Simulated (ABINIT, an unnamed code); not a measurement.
# Al3BC (P6_3/mmc): one start, several treatments of the self-energy, part 2 of 2

Wanted: the gap of Al3BC (P6_3/mmc) under several approximations.

ABINIT 10.8.3; PBEsol and many-body steps on it, plane waves. Known limits of the many-body steps: not at the basis limit; coarse k mesh.

So far. Step 5 (G0W0, von der Linden-Horsch plasmon pole): Against G0W0 in ABINIT (3×3×1 mesh, 95 bands, screening to 114.3 eV, Godby-Needs plasmon pole), the gap moves by −0.045 eV. Step 6 (G0W0, Engel-Farid plasmon pole): Against G0W0 in ABINIT (3×3×1 mesh, 95 bands, screening to 114.3 eV, Godby-Needs plasmon pole), the gap moves by +0.005 eV.

## Step 7: One-shot COHSEX

This step: one-shot COHSEX on PBEsol, plane waves, norm-conserving pseudopotentials.

run.abi reads:

```
acell 3*1.0 Angstrom
rprim 
  3.481176662135 0.000000000017 0.000000000000
  -1.740588331082 3.014787424462 0.000000000000
  0.000000000000 0.000000000000 11.468372060000
ntypat 3
znucl 13 5 6
natom 10
typat 1 1 1 1 1 1 2 2 3 3
xred 
  0.666666666667 0.333333333333 0.924244960000
  0.333333333333 0.666666666667 0.075755040000
  0.333333333333 0.666666666667 0.424244960000
  0.666666666667 0.333333333333 0.575755040000
  0.000000000000 0.000000000000 0.750000000000
  0.000000000000 0.000000000000 0.250000000000
  0.000000000000 0.000000000000 0.000000000000
  0.000000000000 0.000000000000 0.500000000000
  0.333333333333 0.666666666667 0.250000000000
  0.666666666667 0.333333333333 0.750000000000
pp_dirpath "pseudos"
pseudos "Al.upf, B.upf, C.upf"
ecut 37
ngkpt 3 3 1
nshiftk 1
shiftk 0 0 0
kptopt 1
chksymbreak 0
istwfk *1
occopt 1
irdwfk 1
optdriver 4
nband 95
gwcalctyp 7
ecutsigx 37
symsigma 1
nkptgw 2
kptgw 
  0.0000000000 0.0000000000 0.0000000000
  0.3333333333 0.0000000000 0.0000000000
bdgw 
  15 18
  15 18
ecuteps 4.2
irdscr 1
indata_prefix "in"
outdata_prefix "out"
tmpdata_prefix "tmp"
```

On the command line:

```bash
> OMP_NUM_THREADS=1 mpirun -n 4 abinit run.abi > log
```

Numbers of over 12 decimals in the logs are rounded to 6 here.

Log:

```text
.Version 10.8.3 of ABINIT. v10.8.2 released Aug 2026.

 Symmetries : space group P6_3/m m c (#194); Bravais hP (primitive hexag.)
[... echo of the input left out ...]
== DATASET  1 ==================================================================
-   mpi_nproc: 4, omp_nthreads: 1 (-1 if OMP is not activated)

--- !DatasetInfo
iteration_state: {dtset: 1, }
dimensions: {natom: 10, nkpt: 3, mband: 95, nsppol: 1, nspinor: 1, nspden: 1, mpw: 8811, }
cutoff_energies: {ecut:  37.0, pawecutdg:  -1.0, }
[...]
Band     E0 <VxcDFT>   SigX SigC(E0)      Z dSigC/dE  Sig(E)    E-E0       E
[...]
17   9.042  -9.659  -5.304  -5.626   1.000   0.000 -10.930  -1.272   7.771
       18   9.511  -9.906  -5.623  -5.568   1.000   0.000 -11.190  -1.285   8.227

== END DATASET(S) ==============================================================
================================================================================

 -outvars: echo values of variables after computation  --------
           etotal      0.0000000000E+00
            nband          95
             nkpt           3
          spgroup         194
 [... the other variables as echoed above ...]

 Calculation completed.
```

Numbers from this step:

```
quasiparticle gap on the points computed              : 2.140 eV
starting gap on the mesh                              : 1.055 eV
k of the valence top                                  : 0, 0, 0
k of the conduction bottom                            : 0.3333, 0, 0
least direct quasiparticle gap on the computed points : 2.844 eV
```

Against G0W0 in ABINIT (3×3×1 mesh, 95 bands, screening to 114.3 eV, Godby-Needs plasmon pole), the gap moves by +0.745 eV.

## Step 8: One-shot Hartree-Fock

This step: one-shot Hartree-Fock on PBEsol, plane waves, norm-conserving pseudopotentials.

run.abi: that of step 7 with these lines changed.

```diff
@@ -32,4 +32,4 @@
 optdriver 4
-nband 95
-gwcalctyp 7
+nband 20
+gwcalctyp 5
 ecutsigx 37
@@ -43,4 +43,4 @@
   15 18
-ecuteps 4.2
-irdscr 1
+ixc_sigma 40
+fftgw 31
 indata_prefix "in"
```

Log:

```text
.Version 10.8.3 of ABINIT. v10.8.2 released Aug 2026.

 Symmetries : space group P6_3/m m c (#194); Bravais hP (primitive hexag.)
[... echo of the input left out ...]
== DATASET  1 ==================================================================
-   mpi_nproc: 4, omp_nthreads: 1 (-1 if OMP is not activated)

--- !DatasetInfo
iteration_state: {dtset: 1, }
dimensions: {natom: 10, nkpt: 3, mband: 20, nsppol: 1, nspinor: 1, nspden: 1, mpw: 8811, }
cutoff_energies: {ecut:  37.0, pawecutdg:  -1.0, }
[...]
Band     E0 <VxcDFT>   SigX SigC(E0)      Z dSigC/dE  Sig(E)    E-E0       E
[...]
17   9.042  -9.659  -5.304   0.000   1.000   0.000  -5.304   4.354  13.397
       18   9.511  -9.906  -5.623   0.000   1.000   0.000  -5.623   4.283  13.795

== END DATASET(S) ==============================================================
================================================================================

 -outvars: echo values of variables after computation  --------
           etotal      0.0000000000E+00
            nband          20
             nkpt           3
          spgroup         194
 [... the other variables as echoed above ...]

 Calculation completed.
```

This step gave:

```
quasiparticle gap on the points computed              : 7.486 eV
starting gap on the mesh                              : 1.055 eV
k of the valence top                                  : 0, 0, 0
k of the conduction bottom                            : 0.3333, 0, 0
least direct quasiparticle gap on the computed points : 8.213 eV
```

Against G0W0 in ABINIT (3×3×1 mesh, 95 bands, screening to 114.3 eV, Godby-Needs plasmon pole), the gap moves by +6.091 eV.

## Step 9: Screening, 3×3×1 mesh, 95 bands, screening to 114.3 eV

This step: RPA screening on PBEsol, plane waves, norm-conserving pseudopotentials.

run.abi: that of step 8 with these lines changed.

```diff
@@ -31,16 +31,14 @@
 irdwfk 1
-optdriver 4
-nband 20
-gwcalctyp 5
-ecutsigx 37
-symsigma 1
-nkptgw 2
-kptgw 
-  0.0000000000 0.0000000000 0.0000000000
-  0.3333333333 0.0000000000 0.0000000000
-bdgw 
-  15 18
-  15 18
-ixc_sigma 40
-fftgw 31
+optdriver 3
+nband 95
+ecuteps 4.2
+inclvkb 2
+awtr 1
+symchi 1
+gwcalctyp 2
+nfreqre 16
+freqremax 40 eV
+nfreqim 8
+spmeth 1
+nomegasf 120
 indata_prefix "in"
```

Log:

```text
.Version 10.8.3 of ABINIT. v10.8.2 released Aug 2026.

 Symmetries : space group P6_3/m m c (#194); Bravais hP (primitive hexag.)
[... echo of the input left out ...]
== DATASET  1 ==================================================================
-   mpi_nproc: 4, omp_nthreads: 1 (-1 if OMP is not activated)

--- !DatasetInfo
iteration_state: {dtset: 1, }
dimensions: {natom: 10, nkpt: 3, mband: 95, nsppol: 1, nspinor: 1, nspden: 1, mpw: 8811, }
cutoff_energies: {ecut:  37.0, pawecutdg:  -1.0, }
electrons: {nelect:   3.20000000E+01, charge:   0.00000000E+00, occopt:   1.00000000E+00, tsmear:   1.00000000E-02, }

 SCREENING: Calculation of the susceptibility and dielectric matrices

 Based on a program developped by R.W. Godby, V. Olevano, G. Onida, and L. Reining.
 Incorporated in ABINIT by V. Olevano, G.-M. Rignanese, and M. Torrent.
.Using double precision arithmetic ; gwpc =  8

[... cell and pseudopotentials left out ...]
--------------------------------------------------------------------------------

 ==== K-mesh for the wavefunctions ====
 Number of points in the irreducible wedge :     3
[... list of points left out ...]
 Together with 24 symmetry operations and time-reversal symmetry
 yields     9 points in the full Brillouin Zone.

 ==== Q-mesh for the screening function ====
 Number of points in the irreducible wedge :     3
[... list of points left out ...]
 Together with 24 symmetry operations and time-reversal symmetry
 yields     9 points in the full Brillouin Zone.

 setmesh: FFT mesh size selected  =    24x   24x   80
          total number of points  =        46080

 vcoul_init : cutoff-mode = AUXILIARY_FUNCTION
 q-points for optical limit:   1
     1)      0.000010    0.000020    0.000030

- screening: taking advantage of time-reversal symmetry
- Maximum band index for partially occupied states nbvw = 16
- Remaining bands to be divided among processors   nbcw = 79
- Number of bands treated by each node ~19

 Number of electrons calculated from density =   32.0000; Expected =   32.0000
 average of density, n =  0.039398
 r_s =    1.8231
 omega_plasma =   19.1465 [eV]

 calculating chi0 at frequencies [eV] :
  1    0.000000E+00    0.000000E+00
  2    2.666667E+00    0.000000E+00
  3    5.333333E+00    0.000000E+00
[...]
23    0.000000E+00    4.876287E+01
 24    0.000000E+00    6.865866E+01

--------------------------------------------------------------------------------
  q-point number  1        q = ( 0.000000, 0.000000, 0.000000) [r.l.u.]
--------------------------------------------------------------------------------
[... chi0 elements left out ...]
  [... further frequencies ...]

 No. of calculated frequencies >  15, stop printing
 For q-point:  0.000010 0.000020 0.000030
  dielectric constant =  17.9721
  dielectric constant without local fields =  19.8961

  Average fulfillment of the sum rule on Im[epsilon] for q-point    1 :     73.78  [%]
[... wings left out ...]
  q-point number  2        q = ( 0.333333, 0.000000, 0.000000) [r.l.u.]
--------------------------------------------------------------------------------
[... chi0 elements left out ...]
  [... further frequencies ...]

 No. of calculated frequencies >  15, stop printing
  Average fulfillment of the sum rule on Im[epsilon] for q-point    2 :     71.26  [%]

 [... 1 further q-points ...]
```

Numbers from this step:

```yaml
eps_infinity_with_local_fields_on_this_mesh_along_the_program_s_q_direction: 17.97
the_same_without_local_fields: 19.90
plasma_frequency: 19.15 eV
plane_waves_in_the_screening_matrix: 301
```

## Step 10: G0W0, contour deformation

This step: G0W0 on PBEsol, plane waves, norm-conserving pseudopotentials.

run.abi: that of step 9 with these lines changed.

```diff
@@ -31,14 +31,16 @@
 irdwfk 1
-optdriver 3
+optdriver 4
 nband 95
+gwcalctyp 2
+ecutsigx 37
+symsigma 1
+nkptgw 2
+kptgw 
+  0.0000000000 0.0000000000 0.0000000000
+  0.3333333333 0.0000000000 0.0000000000
+bdgw 
+  15 18
+  15 18
 ecuteps 4.2
-inclvkb 2
-awtr 1
-symchi 1
-gwcalctyp 2
-nfreqre 16
-freqremax 40 eV
-nfreqim 8
-spmeth 1
-nomegasf 120
+irdscr 1
 indata_prefix "in"
```

Log:

```text
.Version 10.8.3 of ABINIT. v10.8.2 released Aug 2026.

 Symmetries : space group P6_3/m m c (#194); Bravais hP (primitive hexag.)
[... echo of the input left out ...]
== DATASET  1 ==================================================================
-   mpi_nproc: 4, omp_nthreads: 1 (-1 if OMP is not activated)

--- !DatasetInfo
iteration_state: {dtset: 1, }
dimensions: {natom: 10, nkpt: 3, mband: 95, nsppol: 1, nspinor: 1, nspden: 1, mpw: 8811, }
cutoff_energies: {ecut:  37.0, pawecutdg:  -1.0, }
[...]
Band     E0 <VxcDFT>   SigX SigC(E0)      Z dSigC/dE  Sig(E)    E-E0       E
[...]
18   9.511  -9.906  -5.623  -3.679   0.786  -0.273  -9.431   0.475   9.986
       18   0.000   0.000   0.000  -0.000   0.000   0.000  -0.000  -0.000  -0.000

== END DATASET(S) ==============================================================
================================================================================

 -outvars: echo values of variables after computation  --------
           etotal      0.0000000000E+00
            nband          95
             nkpt           3
          spgroup         194
 [... the other variables as echoed above ...]

 Calculation completed.
```

This step gave:

```yaml
g0w0_gap_on_the_points_computed: 1.417 eV
starting_gap_on_the_mesh: 1.055 eV
k_of_the_valence_top: 0, 0, 0
k_of_the_conduction_bottom: 0.3333, 0, 0
least_direct_g0w0_gap_on_the_computed_points: 2.049 eV
```

Against G0W0 in ABINIT (3×3×1 mesh, 95 bands, screening to 114.3 eV, Godby-Needs plasmon pole), the gap moves by +0.022 eV.

## Step 11: The runs together

```tsv
run	mesh	bands	screening cutoff (eV)	DFT gap (eV)	gap on the mesh (eV)	direct (eV)	ε∞ used
G0W0, Godby-Needs plasmon pole	3×3×1	95	114.3	1.055	1.395	2.023	17.89
G0W0, von der Linden-Horsch plasmon pole	3×3×1	95	114.3	1.055	1.350	2.025	17.89
G0W0, Engel-Farid plasmon pole	3×3×1	95	114.3	1.055	1.400	2.041	17.89
one-shot COHSEX	3×3×1	95	114.3	1.055	2.140	2.844	17.89
one-shot Hartree-Fock	3×3×1	-	-	1.055	7.486	8.213	-
G0W0, contour deformation	3×3×1	95	114.3	1.055	1.417	2.049	17.97
```

## Step 12: Summary of results

```yaml
g0w0_godby_needs_plasmon_pole: 1.395 eV
g0w0_von_der_linden_horsch_plasmon_pole: 1.350 eV
g0w0_engel_farid_plasmon_pole: 1.400 eV
one_shot_cohsex: 2.140 eV
one_shot_hartree_fock: 7.486 eV
g0w0_contour_deformation: 1.417 eV
known_limits: not at the basis limit; coarse k mesh
```

G0W0, von der Linden-Horsch plasmon pole: −0.045 eV against G0W0, Godby-Needs plasmon pole. G0W0, Engel-Farid plasmon pole: +0.005 eV against G0W0, Godby-Needs plasmon pole. One-shot COHSEX: +0.745 eV against G0W0, Godby-Needs plasmon pole. One-shot Hartree-Fock: +6.091 eV against G0W0, Godby-Needs plasmon pole. G0W0, contour deformation: +0.022 eV against G0W0, Godby-Needs plasmon pole. Bare exchange alone opens the gap to 7.49 eV; against G0W0, correlation takes back 6.09 eV. Static COHSEX lies above G0W0: it lacks the factor Z and overstates the Coulomb hole of the filled states. Bands and cutoff are finite, so the gap is not at the basis limit. The miss can reach some tenths of an eV and take either sign; the mesh is an error of its own. In the G0W0 runs levels were corrected at 2 k points alone, so a gap called «on the mesh» is the least over those, and an edge elsewhere would be missed. A denser mesh or path gives a starting gap of 0.37 eV: the GW mesh misses a band edge, so its gaps are not the fundamental one. The 3×3×1 mesh is coarse for this cell, which bears on the long-range parts of exchange and screening.

[Paths, hosts, dates, memory and timing lines, banners, echoed tables and standing remarks are left out of the program output.]

[Logs are printed without paths, hosts, clocks, repeated set-up lines and the standing remarks that a program may print on its own settings, such as how far it seeks lower states.]

[Runs of the session that timed out or met a known fault of the program may be left out.]

[Hosts, paths, dates, database ids (printed as entryN), source tags and the programs' standing remarks are cut or masked in the printed files.]

[G0W0 gaps are taken among the corrected bands and points alone; a level outside them can change the order at an edge.]

[Where the unnamed code stands beside ABINIT at settings called matched, ABINIT's density can come from a denser mesh and the files from another edition; pairs whose starting gaps differed by over 0.03 eV were left out, so agreement reads better than it is.]
